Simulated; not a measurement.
## Al2ZnS4 (Fd-3m):H_i (−1), local modes and isotope shifts

Which modes are local to H_i in Al2ZnS4 (Fd-3m), and how do they shift with mass?

Program: an electronic-structure code. Level of theory: plane-wave PAW DFT, PBEsol; finite-displacement force constants among the atoms nearest to a defect, the others at rest; PAW set soft_1. Results are calculated unless marked as measured.

## Step 1: The structure

The cell holds 57 atoms: 16 Al, 8 Zn, 32 S and 1 H. Cell: a = 9.974 Å, b = 9.974 Å, c = 9.974 Å, α = 90.0°, β = 90.0°, γ = 90.0°. It derives from Al2ZnS4 (space group Fd-3m). Nearest the centre at fractional (0.463, 0.537, 0.537): H57 at 0.63 Å, S26 at 1.43 Å, Al1 at 1.98 Å, Al6 at 1.98 Å, Al12 at 1.98 Å, S33 at 2.35 Å, S51 at 2.35 Å, S56 at 2.35 Å. The cell carries charge −1.

The cell's shortest repeat is 10.0 Å.

## Step 2: Vibrational modes, charge −1

Displacing only the atoms next to the defect is far cheaper than the whole cell and serves for modes that stay there; each atom costs up to six self-consistent solves.

The 9 atoms nearest to the defect's light atom are displaced in turn, the others stay at rest.

File phon.qm1/input.yaml:

```yaml
crystal:
  lattice:
    - [9.97351626, 0.0, 0.0]
    - [0.0, 9.97351626, 0.0]
    - [0.0, 0.0, 9.97351626]
  atoms:
    - { symbol: Al, position: [0.37841604685, 0.37925609366, 0.62180516428] }
    - { symbol: Al, position: [0.37567264436, 0.87581019928, 0.12525076219] }
    - { symbol: Al, position: [0.87497993786, 0.37650377035, 0.12524911545] }
    - { symbol: Al, position: [0.87498538163, 0.87581646307, 0.62455687447] }
    - { symbol: Al, position: [0.37568401251, 0.12551157311, 0.87555045483] }
    - { symbol: Al, position: [0.37842161663, 0.62206756157, 0.37898871643] }
    - { symbol: Al, position: [0.8749850707, 0.12550865064, 0.37623951663] }
    - { symbol: Al, position: [0.87498777983, 0.62481449444, 0.87554611603] }
    - { symbol: Al, position: [0.12468198965, 0.12551260991, 0.62456253169] }
    - { symbol: Al, position: [0.12467456756, 0.62481714335, 0.12525361233] }
    - { symbol: Al, position: [0.62398683109, 0.12550735169, 0.12525103454] }
    - { symbol: Al, position: [0.62123870156, 0.6220830254, 0.62181498139] }
    - { symbol: Al, position: [0.12468608482, 0.37650429303, 0.87556199397] }
    - { symbol: Al, position: [0.12468582467, 0.87581827105, 0.37624874611] }
    - { symbol: Al, position: [0.62124602838, 0.37925303471, 0.37899177975] }
    - { symbol: Al, position: [0.62398790698, 0.87580977211, 0.87556120794] }
    - { symbol: Zn, position: [0.24756138109, 0.24837632562, 0.24812252016] }
    - { symbol: Zn, position: [0.24756192873, 0.75293814359, 0.75268447676] }
    - { symbol: Zn, position: [0.75210858773, 0.24839246351, 0.75266668706] }
    - { symbol: Zn, position: [0.75211885735, 0.75293125366, 0.24813050132] }
    - { symbol: Zn, position: [-0.00016377187, 0.00065939788, 0.00039742095] }
    - { symbol: Zn, position: [-0.00016373627, 0.50066096306, 0.50040041798] }
    - { symbol: Zn, position: [0.49983822402, 0.00066181995, 0.50040163095] }
    - { symbol: Zn, position: [0.49983669771, 0.50066158636, 0.0004016376] }
    - { symbol: S, position: [0.38427531785, 0.11551106895, 0.11525433048] }
    - { symbol: S, position: [0.38044344608, 0.62005026473, 0.61978795155] }
    - { symbol: S, position: [0.88497994007, 0.11552097301, 0.61595565186] }
    - { symbol: S, position: [0.88497485305, 0.61621780278, 0.1152518493] }
    - { symbol: S, position: [0.36563408554, 0.36645803412, 0.86544236932] }
    - { symbol: S, position: [0.36563381981, 0.86570229014, 0.36620060407] }
    - { symbol: S, position: [0.86487767711, 0.36645739163, 0.36619676093] }
    - { symbol: S, position: [0.86559286638, 0.8664211971, 0.86616046454] }
    - { symbol: S, position: [0.38044933035, 0.38127427669, 0.38101045882] }
    - { symbol: S, position: [0.38427644815, 0.88580764649, 0.88554865554] }
    - { symbol: S, position: [0.88497927388, 0.38510125018, 0.88554364168] }
    - { symbol: S, position: [0.88498210501, 0.88580678227, 0.38484127213] }
    - { symbol: S, position: [0.36563009514, 0.13562443694, 0.63460301093] }
    - { symbol: S, position: [0.36562406724, 0.63486245008, 0.13535819558] }
    - { symbol: S, position: [0.86559136393, 0.13489860117, 0.13463544672] }
    - { symbol: S, position: [0.86487337516, 0.63486812834, 0.63460130765] }
    - { symbol: S, position: [0.13479091165, 0.36646083762, 0.63461084072] }
    - { symbol: S, position: [0.13406524564, 0.86642229359, 0.13464167362] }
    - { symbol: S, position: [0.63403529728, 0.36645560917, 0.13536354528] }
    - { symbol: S, position: [0.63403823543, 0.865708255, 0.63461044332] }
    - { symbol: S, position: [0.13407509266, 0.13490030089, 0.86616497369] }
    - { symbol: S, position: [0.13479135959, 0.63486585571, 0.36620063156] }
    - { symbol: S, position: [0.63403953613, 0.13562231902, 0.36619736515] }
    - { symbol: S, position: [0.63403909621, 0.63486351337, 0.86544392277] }
    - { symbol: S, position: [0.11468515304, 0.38509840721, 0.11526234535] }
    - { symbol: S, position: [0.11468920081, 0.88580956818, 0.61596422748] }
    - { symbol: S, position: [0.61920861747, 0.38128890609, 0.61977902651] }
    - { symbol: S, position: [0.6153933238, 0.88580293352, 0.11526214585] }
    - { symbol: S, position: [0.11469048287, 0.11551876661, 0.38484621407] }
    - { symbol: S, position: [0.11468923662, 0.61622015703, 0.88554875127] }
    - { symbol: S, position: [0.61539758699, 0.1155174105, 0.88554554047] }
    - { symbol: S, position: [0.61921957839, 0.62004834776, 0.38102104193] }
    - { symbol: H, position: [0.49981326181, 0.50067237264, 0.50038992157] }
  host:
    repeats: [1, 1, 1]
    atoms:
      - { symbol: Al, position: [0.375, 0.375, 0.625] }
      - { symbol: Al, position: [0.375, 0.875, 0.125] }
      # ... 54 more atoms of the perfect host
total_charge: -1
basis:
  ecutwfc: 420
  xc_grid: 2
hamiltonian:
  xc: pbesol
  pseudopotentials: { kind: paw, paw: { folder: soft_1 }, xc_functional: pbe }
kpoints:
  mp_grid: { grid: [1, 1, 1] }
scf:
  occupations: { method: fermi_dirac, width: 0.01 }
  max_iter: 80
output: {}
checkpoint:
  read: "../qm1.relax_smeared.run"
  write: "../phon.qm1.run"
  compress: false
  write_wavefunctions: false
  write_every: 100000
phonons:
  supercell: [1, 1, 1]
  displaced_sites: [0, 5, 11, 14, 25, 32, 50, 55, 56]
```

Command:

```
$ dft run input.yaml --threads 4 --pin off --max-ram 7536MiB --backend cpu --events-out ev --progress --plain --runs-dir out
```

Numbers of over 12 decimals in the logs are rounded to 6 here.

Output:

```text
[... repeated set-up lines and file paths are left out, and long positions are rounded to six places ...]
Warning: the atoms were moved onto the symmetric positions of the space group found under crystal.symmetry.tolerance 1.0e-5 (fractional; [...]
Warning: checkpoint.read: the run can stay near the saved state's solution: 56 site(s) moved relative to the saved geometry (max |Δs| = 7.365e-6 fractional); [...]
Engine: dft, aarch64-unknown-linux-gnu
Pseudopotentials: kind: paw
Pseudopotential: Al, paw, valence charge 3, recommended cutoff 420 eV (normal), soft_1/Al.paw
Pseudopotential: Zn, paw, valence charge 12, recommended cutoff 420 eV (normal), soft_1/Zn.paw
Pseudopotential: S, paw, valence charge 6, recommended cutoff 420 eV (normal), soft_1/S.paw
Pseudopotential: H, paw, valence charge 1, recommended cutoff 420 eV (normal), soft_1/H.paw
Functional definition: PBEsol
  exchange = pbesol_x
  correlation = pbesol_c
Crystal: 57 atoms, lattice volume = 992.076 Å³
Basis set: ecut = 420 eV, 19381 PW (Γ), exchange–correlation on 144×144×144 points (8 copies of the dense FFT grid, shifted against one another)
Bands: 226, of which v1, the nominal top of the filled ones, is band 169 counted from 1 (168 counted from 0)
Symmetry: 6 space group operations
k-points: 1
Non-local potential: Al, projectors of the file, l = 0: 2, l = 1: 2, l = 2: 1
Non-local potential: Zn, projectors of the file, l = 0: 2, l = 1: 2, l = 2: 3, l = 3: 1
Non-local potential: S, projectors of the file, l = 0: 2, l = 1: 2, l = 2: 1
Non-local potential: H, projectors of the file, l = 0: 2, l = 1: 1
PAW form: soft (Blöchl's): semilocal exchange-correlation on the pseudo side does not see the compensation charge
PAW frozen core: Al, regenerated for the run's functional, and the local potential with it (the file was generated under x = pbe(κ = 0.804, μ = 0.219515), c = pbe(β = 0.066725))
PAW frozen core: Zn, regenerated for the run's functional, and the local potential with it (the file was generated under x = pbe(κ = 0.804, μ = 0.219515), c = pbe(β = 0.066725))
PAW frozen core: S, regenerated for the run's functional, and the local potential with it (the file was generated under x = pbe(κ = 0.804, μ = 0.219515), c = pbe(β = 0.066725))
PAW one-centre angular grid: Al, 110 points (default); XC on 64 Gauss nodes
PAW one-centre angular grid: Zn, 590 points (default); XC on 64 Gauss nodes
PAW one-centre angular grid: S, 110 points (default); XC on 64 Gauss nodes
PAW one-centre angular grid: H, 110 points (default); XC on 64 Gauss nodes
Initial density: read from a saved state, or passed on in memory by an earlier SCF of this step, an earlier step, the calling program or the single point that the run made first, carried with its atoms to this geometry
Initial wavefunctions: pseudopotential atomic-orbital guess
Functional: x = pbesol(κ = 0.804, μ = 0.123457), c = pbesol(β = 0.046)
iter 1 solved again at ethr=2.36e-7 eV; its pass at ethr=3.10e-3 eV (dr2=7.97e-4 eV) is discarded
SCF iter   1: F=—  HF=-63019.847879 eV  |F-HF|=—  |Δ(HF+E_count)|=         —  Δρ=5.76e-6  dr2=2.04e-7  ethr=2.36e-7  ⟨swp⟩=16.0  Hψ=2534  notcnv=0  defer=3
eigensolver tolerance schedule: the retry pair's looser diagonalisation over-reported the residual by 3909.24 of it (diagonalisation noise at 0.42 of the residual, at the tolerance the schedule requests for it); [...]
preconditioner: auto → Resta (q_TF=auto, 2.280 Å⁻¹)  ε∞=5.2  [insulator: Δε(μ)=1.054 eV  Ē_g=10.615 eV  σ=0.010 eV  W_gap=1.00  n_scr=202 (ndim 8)  ℏωp=21.7 eV  f_vac=0.000  D(μ)=0.00/eV (n_scr^D=0)  ε∞_Penn≈5.2]
SCF iter   2: F=—  HF=-63019.849315 eV  |F-HF|=—  |Δ(HF+E_count)|=   1.44e-3  Δρ=4.39e-6  dr2=1.07e-7  ethr=6.03e-11  ⟨swp⟩=8.0  Hψ=875  notcnv=0  defer=1
SCF iter   3: F=—  HF=-63019.849315 eV  |F-HF|=—  |Δ(HF+E_count)|=   3.18e-8  Δρ=1.85e-6  dr2=2.37e-8  ethr=3.18e-11  ⟨swp⟩=2.0  Hψ=324  notcnv=0  defer=1
[...]
SCF 4 converged in 9 iterations: F = -63019.849306 eV  dr2 = 4.39e-12
[...]
SCF 5 converged in 10 iterations: F = -63019.849305 eV  dr2 = 1.10e-13
[...]
SCF 6 converged in 9 iterations: F = -63019.849281 eV  dr2 = 2.98e-12
[...]
SCF 7 converged in 10 iterations: F = -63019.849287 eV  dr2 = 2.54e-13
[...]
SCF 8 converged in 9 iterations: F = -63019.849292 eV  dr2 = 5.73e-12
[...]
SCF 9 converged in 10 iterations: F = -63019.849288 eV  dr2 = 2.80e-13
Symmetry: 1 space group operations
[...]
SCF 10 converged in 9 iterations: F = -63019.849291 eV  dr2 = 5.20e-12
[...]
SCF 11 converged in 10 iterations: F = -63019.849288 eV  dr2 = 3.85e-13
[...]
SCF 12 converged in 9 iterations: F = -63019.849288 eV  dr2 = 4.09e-12
[...]
SCF 13 converged in 10 iterations: F = -63019.849280 eV  dr2 = 1.85e-13
[...]
SCF 14 converged in 9 iterations: F = -63019.849289 eV  dr2 = 3.70e-12
[...]
SCF 15 converged in 10 iterations: F = -63019.849279 eV  dr2 = 1.69e-13
SCF converged after 8 iterations
Free energy (F): -63019.849315 eV
Harris-Foulkes:  -63019.849315 eV  (|F-HF|=5.09e-11)
Internal energy: -63019.849315 eV  (E = F + TS)
E sigma→0 (E₀):  -63019.849315 eV
Fermi energy:    8.050220 eV
--- Per-component energies (eV) ---
  E_band       = 327.975611
  E_kinetic    = 5041.508770
  E_local      = -22151.660980  (includes V_loc(G=0)·N_el)
  E_nonlocal   = 7817.297198
  E_hartree    = 8467.846933
  E_xc         = -4094.169697
  E_vxc        = -3599.249138  (∫ρ·V_xc dr)
  E_paw        = -41135.259745  (= ΣΔE_a)
  E_vpaw       = -3715.610642  (= ΣTr[D̂ρ^β])
  E_aug_tail   = -0.002796  (compensation charges beyond the density's cutoff)
  E_ewald      = -16974.076450
  E_core_change = 8.667452  (= ΣΔE_core)
  E_smearing   = -0.000000  (= −TS)
  E_closure    = -0.000000  (closes the sum)
  E_deformation_potential = -13.411803  (in the stress; not in F)
  Σ components = -63019.849315   (vs F -63019.849315, Δ=0.00e0)
--- Forces (eV/Å), atoms counted from 1 ---
  atom   1  Al     0.00076847     0.00066717    -0.00066717
  atom   2  Al    -0.00001479    -0.00031871     0.00031871
  [... 3 atoms left out ...]
  atom   6  Al     0.00078721    -0.00078721     0.00078721
  [... 5 atoms left out ...]
  atom  12  Al    -0.00066717    -0.00076847    -0.00066717
  [... 2 atoms left out ...]
  atom  15  Al    -0.00066717     0.00066717     0.00076847
  [... 2 atoms left out ...]
  atom  18  Zn    -0.00120239     0.00120239     0.00082329
  [... 7 atoms left out ...]
  atom  26  S      0.00166807    -0.00166807    -0.00192261
  [... 6 atoms left out ...]
  atom  33  S      0.00166807     0.00192261     0.00166807
  [... 17 atoms left out ...]
  atom  51  S     -0.00129302     0.00129302    -0.00129302
  [... 4 atoms left out ...]
  atom  56  S     -0.00192261    -0.00166807     0.00166807
  atom  57  H      0.00016536    -0.00016536     0.00016536
  max |Σ_I F_I| component: 8.11e-8 eV/Å
--- Band table (eV) ---
  k-point 0: bands = ["-7.7253", "-7.1057", "-6.9101", "-6.9101", [... 218 left out ...] "13.5776", "13.5776", "13.5776", "13.6481"]
--- Phonons: 14 displaced members + reference (amplitude 0.0025 Å, Σ member SCF iterations 133) ---
  symmetry images taken by strict's conditions (phonons.symmetry_images: auto; settled by no image being taken that strict refuses)
  force constants formed among 9 of 57 sites (Al 0, Al 5, Al 11, Al 14, S 25, S 32, S 50, S 55, H 56); the other 48 at rest. The modes move the named sites alone.
  the frequencies, the zero-point energy and the sums are of the block with the acoustic sum rule laid on its rows. Row sums over every site: 1.1e-4 eV/Å² at the most
  transpose residual: 1.5e-5 eV/Å²
  largest component of a force at the reference: 1.9e-3 eV/Å on a named site, 1.2e-3 eV/Å on a site at rest
  frequencies among the named sites at Γ of the cell (cm⁻¹): 185.28 185.29 185.29 189.58 189.59 189.59 227.38 227.38 243.06 243.08 243.08 270.55 304.57 304.57 304.57 307.21 307.21 340.51 340.53 340.53 380.96 380.96 380.96 398.94 929.75 929.93 929.93
  unstable modes among the named sites: 0
  frequencies as built, with no sum rule (cm⁻¹): 185.28 185.29 185.29 189.59 189.59 189.59 227.38 227.38 243.06 243.08 243.08 270.55 304.57 304.57 304.57 307.21 307.21 340.51 340.53 340.53 380.96 380.96 380.96 398.94 929.75 929.92 929.92
  zero-point energy: 0.586464 eV/cell   skipped modes (ω ≤ 0): 0
  not written: the harmonic force-constant file, the file of eigenvectors (these modes' are written with the force constants), the density of states and the dispersion, which are of every site
```

It took 87 s on 4 threads of Arm Neoverse V2, shared host; peak memory 1.1 GiB; 5.5 min of CPU time.

Frequencies (cm⁻¹): 185, 185, 185, 190, 190, 190, 227, 227, 243, 243, 243, 271, 305, 305, 305, 307, 307, 341, 341, 341, 381, 381, 381, 399, 930, 930, 930.

The highest modes, neighbours within 0.3 cm⁻¹ together, with the atoms that hold the largest share of the mass-weighted motion:

| mode (cm⁻¹) | modes | mostly on | share |
| --- | --- | --- | --- |
| 930 | 3 | H57 | 0.98 |
| 399 | 1 | 4 Al atoms | 0.52 |
| 381 | 3 | 4 Al atoms | 0.50 |
| 341 | 3 | 4 Al atoms | 0.52 |
| 307 | 2 | 4 S atoms | 0.57 |

Displacements in the mode at 930 cm⁻¹ (one member of the set), the longest set to 1:

| atom | x | y | z |
| --- | --- | --- | --- |
| H57 | 0.00 | -0.71 | -0.71 |

The same force constants with one atom's mass changed (harmonic; one of equivalent atoms and modes; a selection: the three modes with most weight on each atom were tried, and rows pass where the shift fits the atom's share). 0.113 u is the muon, whose zero-point motion makes the harmonic value poor.

| atom | mass (u) | new mass (u) | mode (cm⁻¹) | with the new mass (cm⁻¹) | old over new |
| --- | --- | --- | --- | --- | --- |
| H57 | 1.008 | 0.113 | 930 | 2748 | 0.338 |
| H57 | 1.008 | 2.014 | 930 | 666 | 1.396 |
| H57 | 1.008 | 3.016 | 930 | 554 | 1.679 |

## Step 3: Outcome

| Item | Value |
| --- | --- |
| atoms displaced | 9 |
| highest modes | 930 (3 modes), 399, 381 (3 modes), 341 (3 modes) cm⁻¹ |
| highest mode lies on | H57, share 0.98 |

**Reading.** The highest mode among the displaced atoms lies at 930 cm⁻¹, with a share of 0.98 on H57. More than 3 % above the host's highest zone-centre mode (472 cm⁻¹, from a linear-response run of the host's unit cell, which may be at another functional or a lower cutoff, so it is good to some per cent) lie 930 cm⁻¹ (3 modes, H57). A mode above the host's spectrum can't spread into the crystal, and holding atoms can only lower the highest mode, so that one is local unless the host has higher modes off the zone centre. In the relaxed cell the nearest neighbours of H57 are S33 at 2.06 Å, S26 at 2.06 Å and S56 at 2.06 Å. Whether the electrons beyond those of H⁺ bind to the hydrogen or fill the cell's lowest conduction state wasn't tested here; in the second case these are the modes of H⁺ beside free electrons. Deuterium moves the 930 cm⁻¹ mode to 666 cm⁻¹, a ratio of 1.396 against √2 = 1.414 for a hydrogen on a fixed wall. Limits: harmonic modes at zero temperature, the far atoms held, one cell of 57 atoms sampled at the zone centre, and PBEsol's own bond lengths, which move frequencies by a few per cent.

[Logs are printed without paths, hosts, clocks, repeated set-up lines and the standing remarks that a program may print on its own settings, such as how far it seeks lower states.]

[Hosts, paths, dates, database ids (printed as entryN), source tags and the programs' standing remarks are cut or masked in the printed files.]

[For some hosts the program warned that the k-mesh of the response run may be too coarse for force constants and the static dielectric constant; such warnings are not shown here.]
